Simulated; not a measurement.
**Debugging a many-body input for Sr2GaSbO6 (I4/m)**

What is wrong with this input for Sr2GaSbO6 (I4/m)?

Method: G0W0 on LDA, plane waves, PAW; PAW set soft_1.

## 1. The structure

It takes space group I4/m (No. 87, tetragonal). The conventional cell has a = 5.595 Å, b = 5.595 Å, c = 8.106 Å, α = 90.00°, β = 90.00°, γ = 90.00°. Nearest to Sr lie 12 O at 2.61 to 3.07 Å. Nearest to Ga lie 6 O at 2.00 to 2.04 Å. Nearest to Sb lie 6 O at 2.01 Å. Nearest to O lie 1 Ga at 2.00 Å and 1 Sb at 2.01 Å and 4 Sr at 2.61 to 3.07 Å. Nearest to O lie 1 Sb at 2.01 Å and 1 Ga at 2.04 Å and 4 Sr at 2.80 Å. Farther neighbours and most contacts between anions are not listed.

Structure file:

```cif
data_structure
_symmetry_space_group_name_H-M 'P 1'
_symmetry_Int_Tables_number 1
_cell_length_a 5.6636
_cell_length_b 5.6636
_cell_length_c 5.6636
_cell_angle_alpha 120.805
_cell_angle_beta 120.805
_cell_angle_gamma 88.612
_cell_volume 126.86
loop_
_atom_site_label
_atom_site_type_symbol
_atom_site_fract_x
_atom_site_fract_y
_atom_site_fract_z
_atom_site_occupancy
Sr1 Sr 0.75000 0.25000 0.50000 1
Sr2 Sr 0.25000 0.75000 0.50000 1
Ga3 Ga 0.00000 0.00000 0.00000 1
Sb4 Sb 0.50000 0.50000 0.00000 1
O5 O 0.79195 0.70861 0.50056 1
O6 O 0.29139 0.79195 0.08334 1
O7 O 0.70861 0.20805 0.91666 1
O8 O 0.20805 0.29139 0.49944 1
O9 O 0.74791 0.74791 0.00000 1
O10 O 0.25209 0.25209 0.00000 1
```

The cell and positions are those that the Materials Project relaxed with its own functionals (PBE, PBE+U or r2SCAN), kept fixed. Spin-orbit coupling is left out unless a step names it.

## 2. First try

input.yaml

```yaml
crystal:
  lattice:
    - [-2.797294, 2.797294, 4.052986]
    - [2.797294, -2.797294, 4.052986]
    - [2.797294, 2.797294, -4.052986]
  atoms:
    - { symbol: Sr, position: [0.75, 0.25, 0.5] }
    - { symbol: Sr, position: [0.25, 0.75, 0.5] }
    - { symbol: Ga, position: [0.0, 0.0, 0.0] }
    - { symbol: Sb, position: [0.5, 0.5, 0.0] }
    - { symbol: O, position: [0.791948, 0.708613, 0.500561] }
    - { symbol: O, position: [0.291387, 0.791948, 0.083335] }
    - { symbol: O, position: [0.708613, 0.208052, 0.916665] }
    - { symbol: O, position: [0.208052, 0.291387, 0.499439] }
    - { symbol: O, position: [0.747908, 0.747908, 0.0] }
    - { symbol: O, position: [0.252092, 0.252092, 0.0] }
kpoints:
  mp_grid: { grid: [4, 4, 4] }
hamiltonian:
  xc: lda
  pseudopotentials: { kind: paw, paw: { folder: soft_1 }, xc_functional: pbe }
scf:
  occupations: { method: fixed }
gw:
  n_empty_bands: 4
  ecut_chi: 40
  qp_bands: [v3, c3]
  qp_kpoints: band_edges
  screening: { model: contour_deformation }
```

Launch:

```sh
dft run input.yaml --threads 24 --pin off --max-ram 82944MiB --backend cuda --events-out ev --progress --plain --runs-dir out --devices 1 --max-vram 78GiB
```

Numbers of over 12 decimals in the logs are rounded to 6 here.

What it wrote:

```text
GPUs: using 1 of 1 available (devices: 1).
Engine: dft, aarch64-unknown-linux-gnu
Pseudopotentials: kind: paw
Pseudopotential: Sr, paw, valence charge 10, recommended cutoff 420 eV (normal), soft_1/Sr.paw
Pseudopotential: Ga, paw, valence charge 13, recommended cutoff 420 eV (normal), soft_1/Ga.paw
Pseudopotential: Sb, paw, valence charge 15, recommended cutoff 420 eV (normal), soft_1/Sb.paw
Pseudopotential: O, paw, valence charge 6, recommended cutoff 420 eV (normal), soft_1/O.paw
Functional definition: SPW92
  exchange = slater_x
  correlation = pw_c
[...]
Crystal: 10 atoms, lattice volume = 126.856 Å³
Basis set: ecut = 420 eV, 2469 PW (Γ)
Bands: 52, of which v1, the nominal top of the filled ones, is band 42 counted from 1 (41 counted from 0)
Symmetry: 8 space group operations
Space group: I4/m (ITA 87), of the structure as read, at distance tolerance 5.0e-5 Å
k-points: 14 of 64
Non-local potential: Sr, projectors of the file, l = 0: 3, l = 1: 2, l = 2: 2
Non-local potential: Ga, projectors of the file, l = 0: 2, l = 1: 2, l = 2: 3, l = 3: 1
Non-local potential: Sb, projectors of the file, l = 0: 2, l = 1: 2, l = 2: 2, l = 3: 1
Non-local potential: O, projectors of the file, l = 0: 2, l = 1: 2, l = 2: 1
PAW form: soft (Blöchl's): semilocal exchange-correlation on the pseudo side does not see the compensation charge
PAW frozen core: Sr, regenerated for the run's functional, and the local potential with it (the file was generated under x = pbe(κ = 0.804, μ = 0.219515), c = pbe(β = 0.066725))
PAW frozen core: Ga, regenerated for the run's functional, and the local potential with it (the file was generated under x = pbe(κ = 0.804, μ = 0.219515), c = pbe(β = 0.066725))
PAW frozen core: Sb, regenerated for the run's functional, and the local potential with it (the file was generated under x = pbe(κ = 0.804, μ = 0.219515), c = pbe(β = 0.066725))
PAW frozen core: O, regenerated for the run's functional, and the local potential with it (the file was generated under x = pbe(κ = 0.804, μ = 0.219515), c = pbe(β = 0.066725))
PAW one-centre angular grid: Sr, 110 points (default); XC on 64 Gauss nodes
PAW one-centre angular grid: Ga, 590 points (default); XC on 64 Gauss nodes
PAW one-centre angular grid: Sb, 590 points (default); XC on 64 Gauss nodes
[...]
Initial density: superposition of atomic densities (chi_scale 0.1, normalization cell, long waves kept (reshape's long-wave potential 0.00 eV rms))
Initial wavefunctions: pseudopotential atomic-orbital guess
[...]
Functional: x = slater, c = lda
SCF iter   1: F=—  HF=-20273.840099 eV  |F-HF|=—  |Δ(HF+E_count)|=         —  Δρ=7.37e-2  dr2=6.78e0  ethr=3.10e-3  ⟨swp⟩=6.8  Hψ=3035  notcnv=0  defer=95
preconditioner: auto → Resta (q_TF=auto, 2.547 Å⁻¹)  ε∞=3.8  [insulator: Δε(μ)=1.894 eV  Ē_g=17.542 eV  n_scr=26 (ndim 8)  ℏωp=29.5 eV  f_vac=0.000  ε∞_Penn≈3.8]
SCF iter   2: F=—  HF=-20271.965032 eV  |F-HF|=—  |Δ(HF+E_count)|=    1.88e0  Δρ=3.64e-2  dr2=1.92e0  ethr=3.10e-3  ⟨swp⟩=3.4  Hψ=1386  notcnv=0  defer=89
SCF iter   3: F=—  HF=-20271.309060 eV  |F-HF|=—  |Δ(HF+E_count)|=   6.56e-1  Δρ=1.83e-2  dr2=3.13e-1  ethr=2.28e-3  ⟨swp⟩=3.6  Hψ=1513  notcnv=0  defer=105
SCF iter   4: F=—  HF=-20271.197216 eV  |F-HF|=—  |Δ(HF+E_count)|=   1.12e-1  Δρ=4.45e-3  dr2=1.81e-2  ethr=3.73e-4  ⟨swp⟩=3.1  Hψ=1284  notcnv=0  defer=110
SCF iter   5: F=—  HF=-20271.194879 eV  |F-HF|=—  |Δ(HF+E_count)|=   2.34e-3  Δρ=1.99e-3  dr2=3.78e-3  ethr=2.15e-5  ⟨swp⟩=2.9  Hψ=1310  notcnv=0  defer=112
SCF iter   6: F=—  HF=-20271.193790 eV  |F-HF|=—  |Δ(HF+E_count)|=   1.09e-3  Δρ=5.85e-4  dr2=3.46e-4  ethr=4.50e-6  ⟨swp⟩=2.1  Hψ=1173  notcnv=0  defer=112
[...]
SCF iter   8: F=—  HF=-20271.193742 eV  |F-HF|=—  |Δ(HF+E_count)|=   6.27e-6  Δρ=5.78e-5  dr2=3.22e-6  ethr=3.14e-8  ⟨swp⟩=2.0  Hψ=1183  notcnv=0  defer=108
SCF iter   9: F=—  HF=-20271.193743 eV  |F-HF|=—  |Δ(HF+E_count)|=   6.81e-7  Δρ=1.72e-5  dr2=2.85e-7  ethr=3.83e-9  ⟨swp⟩=2.1  Hψ=1112  notcnv=0  defer=108
[...]
SCF 1 converged in 10 iterations: F = -20271.193743 eV  dr2 = 1.43e-8
[...]
SCF converged after 10 iterations
[...]
4    43     12.9408   -15.9887    -2.3446   -21.2832  0.7738    16.0357    15.8907  root ?
     4    44     14.7095   -13.5331    -2.4746   -19.5893  0.7811    18.2515    18.2912  root
     4    45     16.1164    -8.3248    -1.7909   -14.3004  0.8489    20.2126    20.3011  root ?
     5    40      8.1466   -25.6632     4.4882   -20.2180  0.6907     7.1237     7.1897  root
     5    41      8.2340   -25.6600     4.4156   -20.2861  0.6968     7.2135     7.2756  root
     5    42      8.7455   -26.0936     4.3670   -20.6947  0.7133     7.6499     7.7137  root
     5    43     12.9549   -16.0470    -2.3456   -21.3360  0.7733    16.0424    15.8982  root ?
     5    44     14.6634   -13.3618    -2.4641   -19.4102  0.7826    18.2064    18.2476  root
     5    45     16.0749    -8.5308    -1.8137   -14.5012  0.8465    20.1481    20.2317  root ?
     6    40      8.3764   -25.8732     4.2958   -20.6179  0.7083     7.3623     7.4170  root
     6    41      8.4450   -25.8011     4.4047   -20.3788  0.7071     7.3630     7.4274  root
     6    42      8.5484   -25.9379     4.3019   -20.6733  0.7099     7.5288     7.5858  root
     6    43     12.7183   -15.5479    -2.3243   -20.8472  0.7781    15.8468    15.6933  root ?
     6    44     13.7137   -13.2473    -2.4218   -18.9314  0.8044    17.0956    16.9760  root ?
     6    45     15.9987    -8.1308    -1.7181   -14.1464  0.8558    20.1912    20.2962  root ?
     7    40      8.2928   -25.5438     4.3812   -20.2195  0.6998     7.2908     7.3497  root
     7    41      8.4531   -25.7035     4.4265   -20.2589  0.7044     7.3707     7.4349  root
     7    42      8.5541   -26.0204     4.3447   -20.6821  0.7095     7.4995     7.5606  root
     7    43     12.4715   -15.7976    -2.2211   -20.8352  0.7898    15.4945    15.2880  root ?
     7    44     14.6611   -13.5531    -2.4486   -19.5903  0.7764    18.1676    18.2497  root
     7    45     15.6397    -7.4190    -2.0066   -13.2766  0.8468    19.5140    19.4907  root
     8    40      8.0365   -25.9606     4.3210   -20.7457  0.6970     7.0865     7.1426  root
[...]
8    45     16.5045    -9.1862    -1.7642   -15.2588  0.8427    20.6705    20.8129  root ?
[...]
9    43     11.6609   -16.3059    -1.8905   -20.7190  0.7909    14.3700    14.1834  root ?
     9    44     15.0142    -7.3498    -2.1705   -12.9767  0.8407    18.5827    18.4706  root ?
[...]
10    43     13.0695   -16.2224    -2.3615   -21.5417  0.7704    16.1599    16.0274  root ?
[...]
11    43     12.4360   -15.6845    -2.1976   -20.7551  0.7890    15.4742    15.3090  root ?
[...]
12    44     14.9329   -13.9410    -2.6122   -20.1349  0.7761    18.4991    18.5146  root
    12    45     16.2365    -8.5493    -1.8175   -14.5367  0.8471    20.3161    20.4065  root
    13    40      8.1095   -25.4937     4.4491   -20.1399  0.6908     7.1440     7.2048  root
    13    41      8.1095   -25.4937     4.4491   -20.1399  0.6908     7.1440     7.2048  root
    13    42      8.9026   -26.3537     4.3291   -21.0659  0.7095     7.8913     7.9438  root
    13    43     13.4382   -16.7043    -2.4646   -22.1778  0.7620    16.5521    16.4470  root ?
    13    44     15.7790    -8.4941    -2.1858   -14.2535  0.8299    19.4526    19.3525  root ?
    13    45     15.8672    -8.8554    -1.8853   -14.6548  0.8509    19.8366    19.7813  root ?
```

It took 2.8 s on 1 × NVIDIA GB200 (shared by 2 runs) with 24 threads of Arm Neoverse V2, shared host; peak memory 1.1 GiB.

The column dr2 measures how far the density is from self-consistency, as an energy; F and HF (Harris–Foulkes) agree once it is small.

**Diagnosis.**

The run ended normally, though the input holds a fault or crude settings.

The fault: four empty bands in G0W0. The sums over empty states are cut off almost at the gap, so screening and correlation are far from complete.

It printed a gap of 4.22 eV, which is an artefact of the settings.

## 3. A better input

Now the one-shot GW correction: screening in the RPA, then the self-energy of the levels asked for. This step takes PAW set soft_1 files.

Changes to input.yaml since step 2:

```diff
@@ -24,4 +24,4 @@
 gw:
-  n_empty_bands: 4
-  ecut_chi: 40
+  n_empty_bands: 270
+  ecut_chi: 96
   qp_bands: [v3, c3]
```

What it wrote:

```text
GPUs: using 1 of 1 available (devices: 1).
[...]
Crystal: 10 atoms, lattice volume = 126.856 Å³
Basis set: ecut = 420 eV, 2469 PW (Γ)
Bands: 52, of which v1, the nominal top of the filled ones, is band 42 counted from 1 (41 counted from 0)
[... 1 set-up line as in the run before ...]
[...]
k-points: 14 of 64
[...]
SCF iter   1: F=—  HF=-20273.840099 eV  |F-HF|=—  |Δ(HF+E_count)|=         —  Δρ=7.37e-2  dr2=6.78e0  ethr=3.10e-3  ⟨swp⟩=6.8  Hψ=3035  notcnv=0  defer=95
[...]
SCF iter   6: F=—  HF=-20271.193790 eV  |F-HF|=—  |Δ(HF+E_count)|=   1.09e-3  Δρ=5.85e-4  dr2=3.46e-4  ethr=4.50e-6  ⟨swp⟩=2.1  Hψ=1173  notcnv=0  defer=112
[...]
SCF iter   8: F=—  HF=-20271.193742 eV  |F-HF|=—  |Δ(HF+E_count)|=   6.27e-6  Δρ=5.78e-5  dr2=3.22e-6  ethr=3.14e-8  ⟨swp⟩=2.0  Hψ=1183  notcnv=0  defer=108
[...]
SCF 1 converged in 10 iterations: F = -20271.193743 eV  dr2 = 1.43e-8
[...]
SCF converged after 10 iterations
[...]
4    43     12.9408   -15.9887    -3.7700   -21.2832  0.7823    14.5070    14.4652  root
     4    44     14.7095   -13.5331    -4.4996   -19.5893  0.7838    16.3037    16.2661  root
     4    45     16.1164    -8.3248    -4.5656   -14.3004  0.8113    17.5662    17.5265  root
     5    40      8.1466   -25.6632     4.9601   -20.2180  0.7367     7.6551     7.6617  root
     5    41      8.2340   -25.6600     4.8978   -20.2861  0.7395     7.7518     7.7579  root
     5    42      8.7455   -26.0936     4.9403   -20.6947  0.7455     8.2826     8.2870  root
     5    43     12.9549   -16.0470    -3.7639   -21.3360  0.7821    14.5220    14.4798  root
     5    44     14.6634   -13.3618    -4.5008   -19.4102  0.7852    16.2478    16.2109  root
[...]
13    42      8.9026   -26.3537     4.8817   -21.0659  0.7432     8.4929     8.4965  root
    13    43     13.4382   -16.7043    -3.8828   -22.1778  0.7748    15.0819    15.0289  root
    13    44     15.7790    -8.4941    -4.3486   -14.2535  0.8105    17.2288    17.1897  root
    13    45     15.8672    -8.8554    -4.4200   -14.6548  0.8113    17.2826    17.2465  root
```

It took 6.8 s on 1 × NVIDIA GB200 (shared by 2 runs) with 24 threads; peak memory 1.4 GiB.

Numbers from this step:

```
bands summed                                 : 312
RPA ε∞ on this mesh (eigenvalues)            : 4.706, 4.718, 4.718
plane waves in the screening matrix          : 275
q-points in the mesh                         : 64
G0W0 gap on the mesh                         : 2.703 eV
k of the valence top                         : -0.5, -0.5, -0.5
k of the conduction bottom                   : 0, 0, 0
starting gap on the mesh                     : 1.208 eV
Z at the valence top                         : 0.7432
Z at the conduction bottom                   : 0.7958
least direct G0W0 gap on the computed points : 2.707 eV
```

The gap on the mesh goes from 1.21 eV to 2.70 eV, a correction of +1.50 eV, though a band edge has moved to another state.

## 4. Outcome

| Item | Value |
| --- | --- |
| first try | converged after 2.8 s |
| better run | G0W0 gap on the mesh 2.70 eV (4×4×4 mesh, 270 empty bands, screening to 96 eV, PAW set soft_1 files) |

**Reading.** The second run differs in: empty bands and screening cutoff (eV). Bands and cutoff are finite, so the gap is not at the basis limit. The miss can reach some tenths of an eV and take either sign; the mesh is an error of its own. The many-body steps are scalar-relativistic: spin-orbit coupling is not in them.

[Paths, hosts, dates, memory and timing lines, banners, echoed tables and standing remarks are left out of the program output.]

[Logs are printed without paths, hosts, clocks, repeated set-up lines and the standing remarks that a program may print on its own settings, such as how far it seeks lower states.]

[Runs of the session that timed out or met a known fault of the program may be left out.]

[Cells called generated may have been cut or substituted from an entry of the Crystallography Open Database or the Materials Project.]

[Hosts, paths, dates, database ids (printed as entryN), source tags and the programs' standing remarks are cut or masked in the printed files.]
